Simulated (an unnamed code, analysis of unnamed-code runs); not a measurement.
# BN (F-43m): the host for defect calculations

Before any defect goes in: BN (F-43m) at rest, and how it screens a charge.

Main program and level: unnamed code; plane-wave PAW DFT, LDA; relaxation of the host's cell and atoms, in the first sound run; inputs show where later runs differ.

This is a report of a sequence of runs, with most program output left out.

## Step 1: The structure

Symmetry: F-43m, No. 216, cubic system. The conventional cell has a = 3.606 Å, b = 3.606 Å, c = 3.606 Å, α = 90.00°, β = 90.00°, γ = 90.00°. Nearest to B lie 4 N at 1.56 Å. Nearest to N lie 4 B at 1.56 Å. Farther neighbours and most contacts between anions are not listed.

## Step 2: Host cell relaxation

Cell and atoms are relaxed together, until forces and stress fall under their thresholds.

Input file cell/input.yaml:

```yaml
crystal:
  lattice:
    - [0.0, 1.8028977, 1.8028977]
    - [1.8028977, 0.0, 1.8028977]
    - [1.8028977, 1.8028977, 0.0]
  atoms:
    - { symbol: B, position: [0.0, 0.0, 0.0] }
    - { symbol: "N", position: [0.25, 0.25, 0.25] }
basis:
  ecutwfc: 420
  xc_grid: 2
hamiltonian:
  xc: lda
kpoints:
  mp_grid: { grid: [13, 13, 13] }
scf:
  occupations: { method: fixed }
  max_iter: 100
relax:
  f_tol: 0.005
  max_steps: 60
  cell: {}
output:
  forces: true
  stress: true
checkpoint:
  write: "../cell.run"
  compress: false
  write_wavefunctions: false
  write_every: 100000
```

Run with:

```
dft run input.yaml --threads 4 --pin off --max-ram 8478MiB --backend cpu --events-out ev --progress --plain --runs-dir out
```

The job ended after 2.5 s (4 threads of Arm Neoverse V2, shared host; peak memory 0.26 GiB).

Step by step:

```csv
step,energy less that of the first step (eV),largest force component (eV/Å),pressure (GPa),volume (Å³)
1,0.0000,0.0000,-8.16,11.72
2,-0.0063,0.0000,-3.41,11.58
3,-0.0081,0.0000,0.08,11.48
4,-0.0081,0.0000,0.00,11.48
5,-0.0063,0.0000,-0.26,11.48
6,-0.0064,0.0000,-0.01,11.48
7*,-0.0062,0.0000,-0.01,11.48
```

Relaxation steps marked * repeat the geometry before them on a plane-wave basis chosen anew for their cell, so energy and pressure can jump there. The log counts 2 steps on a newly chosen plane-wave basis, not all of them marked here; energy and pressure can jump at such steps.

The run keeps the 24 symmetry operations that it works with, so distortions that break them were not tested.

```csv
"conventional cell, symmetrised",before,after,change
a (Å),3.606,3.581,-0.7 %
b (Å),3.606,3.581,-0.7 %
c (Å),3.606,3.581,-0.7 %
volume (Å³/atom),5.86,5.74,-2.1 %
```

Final coordinates:

```xyz
2
Lattice="0.0000 1.7903 1.7903 1.7903 0.0000 1.7903 1.7903 1.7903 0.0000" Properties=species:S:1:pos:R:3 pbc="T T T"
B     0.0000    0.0000    0.0000
N     0.8951    0.8951    0.8951
```

Numbers from this step:

| Quantity | Value |
| --- | --- |
| pressure | -0.01262 GPa |

The relaxation ends with a pressure of -0.01 GPa.

## Step 3: Dielectric tensors of the host

The response to a uniform electric field gives the electronic dielectric tensor.

This step: plane-wave PAW DFPT, PBEsol; dielectric tensors, Born charges and zone-centre modes of the host (unnamed code).

Input file eps/input.yaml:

```yaml
crystal:
  lattice:
    - [0.0, 1.7902807329, 1.7902807329]
    - [1.7902807329, 0.0, 1.7902807329]
    - [1.7902807329, 1.7902807329, 0.0]
  atoms:
    - { symbol: B, position: [0.0, 0.0, 0.0] }
    - { symbol: "N", position: [0.25, 0.25, 0.25] }
basis:
  ecutwfc: 420
hamiltonian:
  xc: pbesol
kpoints:
  mp_grid: { grid: [11, 11, 11] }
scf:
  occupations: { method: fixed }
  max_iter: 100
phonons:
  method: dfpt
  dielectric: true
  rigid_motions: translations
```

Elapsed: 3.2 s, on 4 threads; peak memory 0.33 GiB.

Electronic dielectric tensor:

```
4.61 0.00 0.00
0.00 4.61 0.00
0.00 0.00 4.61
```

Static dielectric tensor:

```
6.79 0.00 0.00
0.00 6.79 0.00
0.00 0.00 6.79
```

The electronic dielectric tensor is isotropic, 4.61. The static dielectric tensor is isotropic, 6.79.

## Step 4: Primitive cell on a dense mesh

A dense mesh gives the host's converged energy, against which the supercell's sampling is tested.

This step: plane-wave PAW DFT, LDA; single point of the host's primitive cell on a dense mesh (unnamed code).

Input file dense/input.yaml:

```yaml
crystal:
  lattice:
    - [0.0, 1.7902807329, 1.7902807329]
    - [1.7902807329, 0.0, 1.7902807329]
    - [1.7902807329, 1.7902807329, 0.0]
  atoms:
    - { symbol: B, position: [0.0, 0.0, 0.0] }
    - { symbol: "N", position: [0.25, 0.25, 0.25] }
basis:
  ecutwfc: 420
  xc_grid: 2
hamiltonian:
  xc: lda
kpoints:
  mp_grid: { grid: [13, 13, 13] }
scf:
  occupations: { method: fermi_dirac, width: 0.01 }
  max_iter: 80
```

Wall time 0.46 s (4 threads); peak memory 0.23 GiB.

## Step 5: Self-consistent run

This step: plane-wave PAW DFT, LDA; single point of the defect-free supercell, a test of its k-points (unnamed code).

System of this step: BN (F-43m). The cell holds 64 atoms: 32 B and 32 N. Cell: a = 7.161 Å, b = 7.161 Å, c = 7.161 Å, α = 90.0°, β = 90.0°, γ = 90.0°.

Input file pristine.sampling/input.yaml:

```yaml
crystal:
  lattice:
    - [7.1611229316, 0.0, 0.0]
    - [0.0, 0.0, -7.1611229316]
    - [0.0, 7.1611229316, 0.0]
  atoms:
    - { symbol: B, position: [0.0, 0.0, 0.0] }
    - { symbol: B, position: [0.0, 0.25, 0.25] }
    - { symbol: B, position: [0.25, 0.0, 0.25] }
    - { symbol: B, position: [0.25, 0.25, 0.0] }
    - { symbol: "N", position: [0.125, 0.125, 0.375] }
    - { symbol: "N", position: [0.125, 0.375, 0.125] }
    - { symbol: "N", position: [0.375, 0.125, 0.125] }
    - { symbol: "N", position: [0.375, 0.375, 0.375] }
    - { symbol: B, position: [0.0, 0.0, 0.5] }
    - { symbol: B, position: [0.0, 0.25, 0.75] }
    - { symbol: B, position: [0.25, 0.0, 0.75] }
    - { symbol: B, position: [0.25, 0.25, 0.5] }
    - { symbol: "N", position: [0.125, 0.125, 0.875] }
    - { symbol: "N", position: [0.125, 0.375, 0.625] }
    - { symbol: "N", position: [0.375, 0.125, 0.625] }
    - { symbol: "N", position: [0.375, 0.375, 0.875] }
    - { symbol: B, position: [0.0, 0.5, 0.0] }
    - { symbol: B, position: [0.0, 0.75, 0.25] }
    - { symbol: B, position: [0.25, 0.5, 0.25] }
    - { symbol: B, position: [0.25, 0.75, 0.0] }
    - { symbol: "N", position: [0.125, 0.625, 0.375] }
    - { symbol: "N", position: [0.125, 0.875, 0.125] }
    - { symbol: "N", position: [0.375, 0.625, 0.125] }
    - { symbol: "N", position: [0.375, 0.875, 0.375] }
    - { symbol: B, position: [0.0, 0.5, 0.5] }
    - { symbol: B, position: [0.0, 0.75, 0.75] }
    - { symbol: B, position: [0.25, 0.5, 0.75] }
    - { symbol: B, position: [0.25, 0.75, 0.5] }
    - { symbol: "N", position: [0.125, 0.625, 0.875] }
    - { symbol: "N", position: [0.125, 0.875, 0.625] }
    - { symbol: "N", position: [0.375, 0.625, 0.625] }
    - { symbol: "N", position: [0.375, 0.875, 0.875] }
    - { symbol: B, position: [0.5, 0.0, 0.0] }
    - { symbol: B, position: [0.5, 0.25, 0.25] }
    - { symbol: B, position: [0.75, 0.0, 0.25] }
    - { symbol: B, position: [0.75, 0.25, 0.0] }
    - { symbol: "N", position: [0.625, 0.125, 0.375] }
    - { symbol: "N", position: [0.625, 0.375, 0.125] }
    - { symbol: "N", position: [0.875, 0.125, 0.125] }
    - { symbol: "N", position: [0.875, 0.375, 0.375] }
    - { symbol: B, position: [0.5, 0.0, 0.5] }
    - { symbol: B, position: [0.5, 0.25, 0.75] }
    - { symbol: B, position: [0.75, 0.0, 0.75] }
    - { symbol: B, position: [0.75, 0.25, 0.5] }
    - { symbol: "N", position: [0.625, 0.125, 0.875] }
    - { symbol: "N", position: [0.625, 0.375, 0.625] }
    - { symbol: "N", position: [0.875, 0.125, 0.625] }
    - { symbol: "N", position: [0.875, 0.375, 0.875] }
    - { symbol: B, position: [0.5, 0.5, 0.0] }
    - { symbol: B, position: [0.5, 0.75, 0.25] }
    - { symbol: B, position: [0.75, 0.5, 0.25] }
    - { symbol: B, position: [0.75, 0.75, 0.0] }
    - { symbol: "N", position: [0.625, 0.625, 0.375] }
    - { symbol: "N", position: [0.625, 0.875, 0.125] }
    - { symbol: "N", position: [0.875, 0.625, 0.125] }
    - { symbol: "N", position: [0.875, 0.875, 0.375] }
    - { symbol: B, position: [0.5, 0.5, 0.5] }
    - { symbol: B, position: [0.5, 0.75, 0.75] }
    - { symbol: B, position: [0.75, 0.5, 0.75] }
    - { symbol: B, position: [0.75, 0.75, 0.5] }
    - { symbol: "N", position: [0.625, 0.625, 0.875] }
    - { symbol: "N", position: [0.625, 0.875, 0.625] }
    - { symbol: "N", position: [0.875, 0.625, 0.625] }
    - { symbol: "N", position: [0.875, 0.875, 0.875] }
basis:
  ecutwfc: 420
  xc_grid: 2
hamiltonian:
  xc: lda
kpoints:
  mp_grid: { grid: [1, 1, 1] }
scf:
  occupations: { method: fermi_dirac, width: 0.01 }
  max_iter: 80
```

It took 1.4 s on 4 threads; peak memory 0.43 GiB; 4.3 s of CPU time.

This step gave:

| Item | Value |
| --- | --- |
| energy over dense mesh | 0.04262 eV/atom |

## Step 6: Summary of results

```
primitive cell vectors, lengths                                     : 2.532, 2.532, 2.532 Å
electronic dielectric constant                                      : 4.61
static dielectric constant                                          : 6.79
gap on the k-mesh of the response run (PBEsol)                      : 4.43 eV
energy an atom at the zone centre alone less that on the dense mesh : 0.043 eV
```

What this shows: Step 2: The cell shrank by 2.1 % in volume. The k-mesh can miss the band edges, so this gap is an upper bound at this level. All at zero temperature.

[Logs are printed without paths, hosts, clocks, repeated set-up lines and the standing remarks that a program may print on its own settings, such as how far it seeks lower states.]

[Hosts, paths, dates, database ids (printed as entryN), source tags and the programs' standing remarks are cut or masked in the printed files.]

[Runs of the host that timed out are not shown.]

[For some hosts the program warned that the k-mesh of the response run may be too coarse for force constants and the static dielectric constant; such warnings are not always shown.]
